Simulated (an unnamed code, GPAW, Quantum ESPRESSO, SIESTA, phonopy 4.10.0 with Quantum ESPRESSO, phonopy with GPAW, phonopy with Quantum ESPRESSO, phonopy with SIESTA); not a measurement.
**MgB2 (P6/mmm): modes at Γ in several programs**

Aim: the zone-centre modes of MgB2 (P6/mmm) from the forces on displaced atoms, in more than one program.

Main program and level: Quantum ESPRESSO 7.5; DFT LDA, plane waves, GBRV ultrasoft pseudopotentials (first level).

**1. Starting point**

The structure is hexagonal, space group P6/mmm (No. 191). Conventional cell: a = 3.085 Å, b = 3.085 Å, c = 3.523 Å, α = 90.00°, β = 90.00°, γ = 120.00°. Nearest to Mg lie 12 B at 2.51 Å. Nearest to B lie 3 B at 1.78 Å and 6 Mg at 2.51 Å. Farther neighbours are not listed.

**2. A first look**

A cheap run with smearing and empty bands tells whether the crystal has a gap, which sets the smearing width and the k meshes later on.

This step: DFT LDA, scalar-relativistic, plane waves, PAW; PAW set soft_1 (unnamed code).

Input file input.yaml:

```yaml
crystal:
  lattice:
    - [3.085, 0.0, 0.0]
    - [-1.5425, 2.6716883707, 0.0]
    - [0.0, 0.0, 3.523]
  atoms:
    - { symbol: Mg, position: [0.0, 0.0, 0.0] }
    - { symbol: B, position: [0.3333333333, 0.6666666667, 0.5] }
    - { symbol: B, position: [0.6666666667, 0.3333333333, 0.5] }
kpoints:
  mp_grid: { grid: [6, 6, 6] }
hamiltonian:
  xc: lda
  pseudopotentials: { kind: paw, paw: { folder: soft_1 }, xc_functional: pbe }
scf:
  occupations: { method: gaussian, width: 0.1 }
output:
  forces: true
  stress: true
  eigenvalues: true
```

Run with:

```
> dft run input.yaml --threads 4 --pin off --max-ram 9216MiB --backend cpu --events-out ev --progress --plain --runs-dir out
```

Numbers of over 12 decimals in the logs are rounded to 6 here.

Output:

```text
Engine: dft, x86_64-unknown-linux-gnu
Pseudopotentials: kind: paw
Pseudopotential: Mg, paw, valence charge 10, recommended cutoff 420 eV (normal), soft_1/Mg.paw
Pseudopotential: B, paw, valence charge 3, recommended cutoff 420 eV (normal), soft_1/B.paw
Functional definition: SPW92
  exchange = slater_x
  correlation = pw_c
Crystal: 3 atoms, lattice volume = 29.037 Å³
Basis set: ecut = 420 eV, 563 PW (Γ)
Bands: 12, of which v1, the nominal top of the filled ones, is band 8 counted from 1 (7 counted from 0)
Symmetry: 24 space group operations
Space group: P6/mmm (ITA 191), of the structure as read, at distance tolerance 3.1e-5 Å
k-points: 28 of 216
Non-local potential: Mg, projectors of the file, l = 0: 3, l = 1: 2, l = 2: 1
Non-local potential: B, projectors of the file, l = 0: 2, l = 1: 2, l = 2: 1
PAW form: soft (Blöchl's): semilocal exchange-correlation on the pseudo side does not see the compensation charge
[...]
E_core_change = 0.242148  (= ΣΔE_core)
  E_smearing   = -0.003282  (= −TS)
  E_closure    = 0.000000  (closes the sum)
  Σ components = -2201.572732   (vs F -2201.572732, Δ=0.00e0)
--- Forces (eV/Å), atoms counted from 1 ---
  atom   1  Mg     0.00000000     0.00000000     0.00000000
  atom   2  B      0.00000000    -0.00000000     0.00000000
  atom   3  B     -0.00000000     0.00000000     0.00000000
  max |Σ_I F_I| component: 1.85e-17 eV/Å
--- Stress (GPa, compression-positive) ---
       -7.406036       0.000000       0.000000
        0.000000      -7.406036       0.000000
        0.000000       0.000000      -7.604855
  P = ⅓ Tr σ = -7.4723 GPa (-74.723 kbar)
--- Band table (eV; the first three rows and the last of 28) ---
  k-point 0: bands = [... 4 lower, -3.3143, 6.0421, 9.3440, 9.3440, 10.5957, 15.2427, 15.2427, 17.1630]
  k-point 1: bands = [... 4 lower, -3.0740, 4.5433, 9.4319, 9.4319, 12.6418, 15.3237, 15.3237, 17.0741]
  k-point 2: bands = [... 4 lower, -2.4500, 2.5029, 9.6188, 9.6188, 15.4994, 15.4994, 16.2587, 16.9127]
  k-point 27: bands = [... 4 lower, 2.7492, 2.7492, 3.8296, 6.9560, 6.9560, 12.3613, 20.4714, 20.8312]
[key lines of the parts left out:]
SCF converged after 6 iterations
Free energy (F): -2201.572732 eV
Fermi energy:    9.044103 eV
```

The job ended after 0.56 s (4 threads of Intel Xeon at 2.70GHz, shared host; peak memory 0.28 GiB; 1.2 s of CPU time).

Numbers from this step:

```
pressure          : -7.472 GPa
volume per atom   : 9.679 Å³
gap on the k-mesh : 0 eV
```

No gap opens on this mesh, so smearing is kept; the start stands at -7.5 GPa.

**3. The level's own cell, Quantum ESPRESSO LDA**

A level has its own equilibrium cell, which is sought here; levels that aren't relaxed below take the first one's cell. Plane waves with GBRV ultrasoft potentials: the basis doesn't move with the atoms and converges with the cutoff.

This step: DFT LDA, plane waves, GBRV ultrasoft pseudopotentials (Quantum ESPRESSO 7.5).

Input file relax.py:

```python
import os
import numpy as np
from ase.io import read, write
from ase.calculators.espresso import Espresso, EspressoProfile
from ase.constraints import FixSymmetry
from ase.optimize import BFGS
from ase.filters import FrechetCellFilter

def calculator(label):
    return Espresso(profile=EspressoProfile(command='mpirun -n 4 pw.x -nk 4', pseudo_dir=os.path.abspath('pseudo')), directory=label,
                    pseudopotentials={'Mg': 'Mg.upf', 'B': 'B.upf'}, kpts=(15, 15, 12),
                    input_data=dict(ecutwfc=61.0, ecutrho=366.0, occupations='smearing', smearing='fd', degauss=0.00735, conv_thr=1e-10,
                                    mixing_beta=0.7, electron_maxstep=200, tprnfor=True, tstress=True))

atoms = read('POSCAR')
atoms.set_constraint(FixSymmetry(atoms, symprec=1e-3))
atoms.calc = calculator('relax')
opt = BFGS(FrechetCellFilter(atoms), trajectory='relax.traj')
if not opt.run(fmax=0.002, steps=80):
    raise RuntimeError('relaxation not converged')
print('cell', atoms.cell.cellpar().round(4), 'volume per atom', round(atoms.get_volume() / len(atoms), 4))
```

Input file POSCAR:

```
Mg B 
 1.0000000000000000
     3.0850000000000000    0.0000000000000000    0.0000000000000000
    -1.5425000000000000    2.6716883707000001    0.0000000000000000
     0.0000000000000000    0.0000000000000000    3.5230000000000001
 Mg  B  
   1   2
Direct
  0.0000000000000000  0.0000000000000000  0.0000000000000000
  0.3333333333000000  0.6666666667000000  0.5000000000000000
  0.6666666667000000  0.3333333333000000  0.5000000000000000
```

Run with:

```
> python relax.py
```

Output:

```text
[banners, grids, parts of the stress and lines that vanish by symmetry left out]
[clock times left out]
Step          Energy          fmax
BFGS:    0    -1875.691803        0.479483
BFGS:    1    -1875.699551        0.412314
BFGS:    2    -1875.722666        0.074898
BFGS:    3    -1875.722846        0.077940
[...]
BFGS:    7    -1875.723571        0.002436
BFGS:    8    -1875.723568        0.000211
cell [  3.0384   3.0384   3.4568  90.      90.     120.    ] volume per atom 9.2123
```

Step by step:

```csv
step,energy less that of the first step (eV),volume (Å³)
1,0.0000,29.04
2,-0.0077,28.86
3,-0.0309,27.67
4,-0.0310,27.70
5,-0.0314,27.74
6,-0.0317,27.72
7,-0.0318,27.67
8,-0.0318,27.64
9,-0.0318,27.64
```

```csv
"conventional cell, symmetrised",before,after,change
a (Å),3.085,3.038,-1.5 %
b (Å),3.085,3.038,-1.5 %
c (Å),3.523,3.457,-1.9 %
volume (Å³/atom),9.68,9.21,-4.8 %
```

Final coordinates:

```
CELL_PARAMETERS angstrom
3.03836 0.00000 0.00000
-1.51918 2.63129 0.00000
0.00000 0.00000 3.45684
ATOMIC_POSITIONS crystal
Mg 0.00000 0.00000 0.00000
B 0.33333 0.66667 0.50000
B 0.66667 0.33333 0.50000
```

Numbers from this step:

| Property | Result |
| --- | --- |
| volume per atom | 9.212 Å³ |

The cutoff is raised for this step, since the stress converges more slowly than the forces and a low one would shrink the cell.

**4. Displaced cells, Quantum ESPRESSO LDA (own cell)**

At the zone centre all cells move alike, so single atoms of the unit cell are moved, by 0.02 Å along the few directions that symmetry leaves unlike.

Input file forces.py:

```python
import os
import numpy as np
from ase.io import read, write
from ase.calculators.espresso import Espresso, EspressoProfile
from glob import glob

def calculator(label):
    return Espresso(profile=EspressoProfile(command='mpirun -n 4 pw.x -nk 4', pseudo_dir=os.path.abspath('pseudo')), directory=label,
                    pseudopotentials={'Mg': 'Mg.upf', 'B': 'B.upf'}, kpts=(15, 15, 12),
                    input_data=dict(ecutwfc=45.0, ecutrho=270.0, occupations='smearing', smearing='fd', degauss=0.00735, conv_thr=1e-10,
                                    mixing_beta=0.7, electron_maxstep=200, tprnfor=True, tstress=False))

forces = []
for name in sorted(glob('POSCAR-*')):
    atoms = read(name, format='vasp')
    atoms.calc = calculator(name.replace('POSCAR', 'disp'))
    forces.append(atoms.get_forces())
    print(name, 'energy', round(atoms.get_potential_energy(), 6), 'eV  largest force', round(float(abs(forces[-1]).max()), 5), 'eV/A', flush=True)
np.save('forces.npy', np.array(forces))
```

Input file POSCAR:

```
Mg B 
 1.0000000000000000
     3.0383559028068841    0.0000000000000000    0.0000000000000000
    -1.5191779264034417    2.6312934120029219    0.0000000000000000
     0.0000000000000000    0.0000000000000000    3.4568390000000000
 Mg  B  
   1   2
Direct
  0.0000000000000000  0.0000000000000000  0.0000000000000000
  0.3333333333333333  0.6666666666666666  0.4999999999999999
  0.6666666666666666  0.3333333333333333  0.4999999999999999
```

Input file displace.py:

```python
import phonopy
from phonopy.interface.calculator import read_crystal_structure, write_supercells_with_displacements

cell, info = read_crystal_structure('POSCAR', interface_mode='vasp')
ph = phonopy.Phonopy(cell, supercell_matrix=[1, 1, 1], primitive_matrix='P')
ph.generate_displacements(distance=0.02)
write_supercells_with_displacements('vasp', ph.supercell, ph.supercells_with_displacements)
ph.save('phonopy_disp.yaml')
print(len(ph.supercells_with_displacements), 'displaced supercells of', len(ph.supercell), 'atoms')
```

Run with:

```
> python displace.py
> python forces.py
```

Output:

```text
POSCAR-001 energy -1875.712929 eV  largest force 0.10925 eV/A
POSCAR-002 energy -1875.712133 eV  largest force 0.17634 eV/A
```

The largest force components lie between 0.11 and 0.18 eV/Å. The forces are taken at 45 Ry, well under the cutoff of the relaxation, so they carry a larger basis error.

**5. From forces to phonons, Quantum ESPRESSO LDA (own cell)**

Forces over shifts give the constants, symmetry fills in the rest, and the drift of the forces is removed so that the acoustic modes vanish at Γ.

Input file phonons.py:

```python
import numpy as np
import phonopy

ph = phonopy.load('phonopy_disp.yaml', produce_fc=False, is_nac=False)
f = np.load('forces.npy')
ph.forces = f - f.mean(axis=1, keepdims=True)
ph.produce_force_constants()
ph.symmetrize_force_constants()
ph.run_qpoints([[0, 0, 0]])
print('THz', np.round(ph.qpoints.frequencies[0], 3))
ph.set_irreps([0, 0, 0], degeneracy_tolerance=0.05)
ph.show_irreps()
```

Run with:

```
> python phonons.py
```

Output:

```text
THz [ 0.     0.     0.    10.428 10.428 12.461 18.336 18.336 21.181]

-------------------------------
  Irreducible representations
-------------------------------
q-point: [0. 0. 0.]
Point group: 6/mmm
Point group at q-point: 6/mmm

Original rotation matrices:

     1         2         3         4         5         6
 --------  --------  --------  --------  --------  --------
  1  0  0  -1  0  0   1 -1  0  -1  1  0   0 -1  0   0  1  0
  0  1  0   0 -1  0   1  0  0  -1  0  0   1 -1  0  -1  1  0
  0  0  1   0  0 -1   0  0  1   0  0 -1   0  0  1   0  0 -1

     7         8         9        10        11        12
 --------  --------  --------  --------  --------  --------
 -1  0  0   1  0  0  -1  1  0   1 -1  0   0  1  0   0 -1  0
  0 -1  0   0  1  0  -1  0  0   1  0  0  -1  1  0   1 -1  0
  0  0  1   0  0 -1   0  0  1   0  0 -1   0  0  1   0  0 -1

    13        14        15        16        17        18
 --------  --------  --------  --------  --------  --------
  0 -1  0   0  1  0  -1  0  0   1  0  0  -1  1  0   1 -1  0
 -1  0  0   1  0  0  -1  1  0   1 -1  0   0  1  0   0 -1  0
  0  0 -1   0  0  1   0  0 -1   0  0  1   0  0 -1   0  0  1

    19        20        21        22        23        24
 --------  --------  --------  --------  --------  --------
  0  1  0   0 -1  0   1  0  0  -1  0  0   1 -1  0  -1  1  0
  1  0  0  -1  0  0   1 -1  0  -1  1  0   0 -1  0   0  1  0
  0  0 -1   0  0  1   0  0 -1   0  0  1   0  0 -1   0  0  1

Transformation matrix:

 1.000  0.000  0.000
 0.000  1.000  0.000
 0.000  0.000  1.000

Rotation matrices after transformation matrix:

     E         i        C6        S3        C3        S6
 --------  --------  --------  --------  --------  --------
  1  0  0  -1  0  0   1 -1  0  -1  1  0   0 -1  0   0  1  0
  0  1  0   0 -1  0   1  0  0  -1  0  0   1 -1  0  -1  1  0
  0  0  1   0  0 -1   0  0  1   0  0 -1   0  0  1   0  0 -1

    C2        sgh       C3        S6        C6        S3
 --------  --------  --------  --------  --------  --------
 -1  0  0   1  0  0  -1  1  0   1 -1  0   0  1  0   0 -1  0
  0 -1  0   0  1  0  -1  0  0   1  0  0  -1  1  0   1 -1  0
  0  0  1   0  0 -1   0  0  1   0  0 -1   0  0  1   0  0 -1

   C2''       sgv       C2'       sgd      C2''       sgv
 --------  --------  --------  --------  --------  --------
  0 -1  0   0  1  0  -1  0  0   1  0  0  -1  1  0   1 -1  0
 -1  0  0   1  0  0  -1  1  0   1 -1  0   0  1  0   0 -1  0
  0  0 -1   0  0  1   0  0 -1   0  0  1   0  0 -1   0  0  1

    C2'       sgd      C2''       sgv       C2'       sgd
 --------  --------  --------  --------  --------  --------
  0  1  0   0 -1  0   1  0  0  -1  0  0   1 -1  0  -1  1  0
  1  0  0  -1  0  0   1 -1  0  -1  1  0   0 -1  0   0  1  0
  0  0 -1   0  0  1   0  0 -1   0  0  1   0  0 -1   0  0  1

Character table:

  1 (   0.000): Not found. Try adjusting tolerance value in IRREPS.
    ( 3,   0.0) ( 3, 180.0) ( 2,   0.0) ( 2, 180.0) ( 0,   0.0) ( 0,   0.0)
    ( 1, 180.0) ( 1,   0.0) ( 0,   0.0) ( 0,   0.0) ( 2,   0.0) ( 2, 180.0)
    ( 1, 180.0) ( 1,   0.0) ( 1, 180.0) ( 1,   0.0) ( 1, 180.0) ( 1,   0.0)
    ( 1, 180.0) ( 1,   0.0) ( 1, 180.0) ( 1,   0.0) ( 1, 180.0) ( 1,   0.0)

  4 (  10.428): E1u
    ( 2,   0.0) ( 2, 180.0) ( 1,   0.0) ( 1, 180.0) ( 1, 180.0) ( 1,   0.0)
    ( 2, 180.0) ( 2,   0.0) ( 1, 180.0) ( 1,   0.0) ( 1,   0.0) ( 1, 180.0)
    ( 0,   0.0) ( 0,   0.0) ( 0,   0.0) ( 0,   0.0) ( 0,   0.0) ( 0,   0.0)
    ( 0,   0.0) ( 0,   0.0) ( 0,   0.0) ( 0,   0.0) ( 0,   0.0) ( 0,   0.0)

  6 (  12.461): A2u
    ( 1,   0.0) ( 1, 180.0) ( 1,   0.0) ( 1, 180.0) ( 1,   0.0) ( 1, 180.0)
    ( 1,   0.0) ( 1, 180.0) ( 1,   0.0) ( 1, 180.0) ( 1,   0.0) ( 1, 180.0)
    ( 1, 180.0) ( 1,   0.0) ( 1, 180.0) ( 1,   0.0) ( 1, 180.0) ( 1,   0.0)
    ( 1, 180.0) ( 1,   0.0) ( 1, 180.0) ( 1,   0.0) ( 1, 180.0) ( 1,   0.0)

  7 (  18.336): E2g
    ( 2,   0.0) ( 2,   0.0) ( 1, 180.0) ( 1, 180.0) ( 1, 180.0) ( 1, 180.0)
    ( 2,   0.0) ( 2,   0.0) ( 1, 180.0) ( 1, 180.0) ( 1, 180.0) ( 1, 180.0)
    ( 0,   0.0) ( 0,   0.0) ( 0,   0.0) ( 0,   0.0) ( 0,   0.0) ( 0,   0.0)
    ( 0,   0.0) ( 0,   0.0) ( 0,   0.0) ( 0,   0.0) ( 0,   0.0) ( 0,   0.0)

  9 (  21.181): B1g
    ( 1,   0.0) ( 1,   0.0) ( 1, 180.0) ( 1, 180.0) ( 1,   0.0) ( 1,   0.0)
    ( 1, 180.0) ( 1, 180.0) ( 1,   0.0) ( 1,   0.0) ( 1, 180.0) ( 1, 180.0)
    ( 1, 180.0) ( 1, 180.0) ( 1,   0.0) ( 1,   0.0) ( 1, 180.0) ( 1, 180.0)
    ( 1,   0.0) ( 1,   0.0) ( 1, 180.0) ( 1, 180.0) ( 1,   0.0) ( 1,   0.0)
```

Numbers from this step:

```yaml
highest_optical_zone_centre_mode_no_lo_to_term: 706.5 cm⁻¹
lowest_optical_zone_centre_mode: 347.8 cm⁻¹
```

No LO-TO term; unit eigenvectors of the mass-weighted matrix. The modes at Γ (shares of kinetic energy by element, %):

```csv
mode,frequency (cm⁻¹),Mg %,B %
1,0.0,53,47
2,0.0,53,47
3,0.0,53,47
4,347.8,47,53
5,347.8,47,53
6,415.6,47,53
7,611.6,0,100
8,611.6,0,100
9,706.5,0,100
```

Displacements in mode 4 (347.8 cm⁻¹), the largest set to 1:
```
Mg1  0.00  0.89  0.00
B2   0.00 -1.00  0.00
B3   0.00 -1.00  0.00
```

Displacements in mode 7 (611.6 cm⁻¹), the largest set to 1:
```
Mg1  0.00  0.00  0.00
B2   0.22 -1.00  0.00
B3  -0.22  1.00  0.00
```

The lowest optical mode at Γ lies at 348 cm⁻¹.

**6. Relaxing the cell, GPAW LDA**

A level has its own equilibrium cell, which is sought here; levels that aren't relaxed below take the first one's cell. Plane waves don't move with the atoms and converge with the cutoff; the PAW setups add fixed atomic parts.

This step: DFT LDA, scalar-relativistic, plane waves, GPAW PAW setups (GPAW 26.7.0).

Input file relax.py:

```python
import os
import numpy as np
from ase.io import read, write
from gpaw import GPAW, PW, FermiDirac
from ase.constraints import FixSymmetry
from ase.optimize import BFGS
from ase.filters import FrechetCellFilter

def calculator(label):
    return GPAW(mode=PW(850), xc='LDA', kpts={'size': (15, 15, 12), 'gamma': True}, occupations=FermiDirac(0.1),
                convergence={'forces': 1e-4, 'density': 1e-7}, maxiter=200, txt=label + '.txt')

atoms = read('POSCAR')
atoms.set_constraint(FixSymmetry(atoms, symprec=1e-3))
atoms.calc = calculator('relax')
opt = BFGS(FrechetCellFilter(atoms), trajectory='relax.traj')
if not opt.run(fmax=0.002, steps=80):
    raise RuntimeError('relaxation not converged')
print('cell', atoms.cell.cellpar().round(4), 'volume per atom', round(atoms.get_volume() / len(atoms), 4))
```

POSCAR is that of step 4.

Run with:

```
> mpirun -n 4 gpaw python relax.py
```

Output:

```text
[clock times left out]
Step          Energy          fmax
BFGS:    0      -17.312906        0.033633
BFGS:    1      -17.312923        0.028768
BFGS:    2      -17.312935        0.000077
cell [  3.035    3.035    3.4555  90.      90.     120.    ] volume per atom 9.1883
cell [  3.035    3.035    3.4555  90.      90.     120.    ] volume per atom 9.1883
cell [  3.035    3.035    3.4555  90.      90.     120.    ] volume per atom 9.1883
cell [  3.035    3.035    3.4555  90.      90.     120.    ] volume per atom 9.1883
```

The steps of the relaxation:

```csv
step,energy less that of the first step (eV),volume (Å³)
1,0.0000,27.64
2,0.0000,27.63
3,0.0000,27.56
```

```csv
"conventional cell, symmetrised",before,after,change
a (Å),3.038,3.035,-0.1 %
b (Å),3.038,3.035,-0.1 %
c (Å),3.457,3.455,-0.0 %
volume (Å³/atom),9.21,9.19,-0.3 %
```

The relaxed structure:

```
Mg B
1.0
     3.03499    0.00000    0.00000
    -1.51750    2.62838    0.00000
     0.00000    0.00000    3.45549
Mg B
1 2
Direct
  0.00000 0.00000 0.00000
  0.33333 0.66667 0.50000
  0.66667 0.33333 0.50000
```

Worked out from the results:

| Quantity | Value |
| --- | --- |
| volume per atom | 9.188 Å³ |

Its volume is 0.3 % below that of the first level. The cutoff is raised for this step, since the stress converges more slowly than the forces and a low one would shrink the cell.

**7. Forces on displaced atoms, GPAW LDA (own cell)**

Input file forces.py:

```python
import os
import numpy as np
from ase.io import read, write
from gpaw import GPAW, PW, FermiDirac
from glob import glob
from ase.parallel import parprint, world

def calculator(label):
    return GPAW(mode=PW(650), xc='LDA', kpts={'size': (15, 15, 12), 'gamma': True}, occupations=FermiDirac(0.1),
                convergence={'forces': 1e-4, 'density': 1e-7}, maxiter=200, txt=label + '.txt')

forces = []
for name in sorted(glob('POSCAR-*')):
    atoms = read(name, format='vasp')
    atoms.calc = calculator(name.replace('POSCAR', 'disp'))
    forces.append(atoms.get_forces())
    parprint(name, 'energy', round(atoms.get_potential_energy(), 6), 'eV  largest force', round(float(abs(forces[-1]).max()), 5), 'eV/A', flush=True)
if world.rank == 0:
    np.save('forces.npy', np.array(forces))
```

Input file POSCAR:

```
Mg B 
 1.0000000000000000
     3.0349930856179235    0.0000000000000000    0.0000000000000000
    -1.5174965178089621    2.6283811268889981    0.0000000000000000
     0.0000000000000000    0.0000000000000000    3.4554945999999997
 Mg  B  
   1   2
Direct
  0.0000000000000000  0.0000000000000000  0.0000000000000000
  0.3333333333333333  0.6666666666666666  0.5000000000000000
  0.6666666666666666  0.3333333333333333  0.5000000000000000
```

displace.py is that of step 4.

Run with:

```
> python displace.py
> mpirun -n 4 gpaw python forces.py
```

Output:

```text
POSCAR-001 energy -17.283831 eV  largest force 0.10961 eV/A
POSCAR-002 energy -17.283029 eV  largest force 0.17753 eV/A
```

Worked out from the results:

```
net force left over, by displaced cell : 0, 0 eV/Å
```

The largest force components lie between 0.11 and 0.18 eV/Å. The forces are taken at 650 eV, well under the cutoff of the relaxation, so they carry a larger basis error.

(Continued in part 2 of 2.)

[Host names and launcher messages were left out of these logs when they were recorded.]

[Logs are printed without paths, hosts, clocks, repeated set-up lines and the standing remarks that a program may print on its own settings, such as how far it seeks lower states.]

[Hosts, paths, dates, database ids (printed as entryN), source tags and the programs' standing remarks are cut or masked in the printed files.]
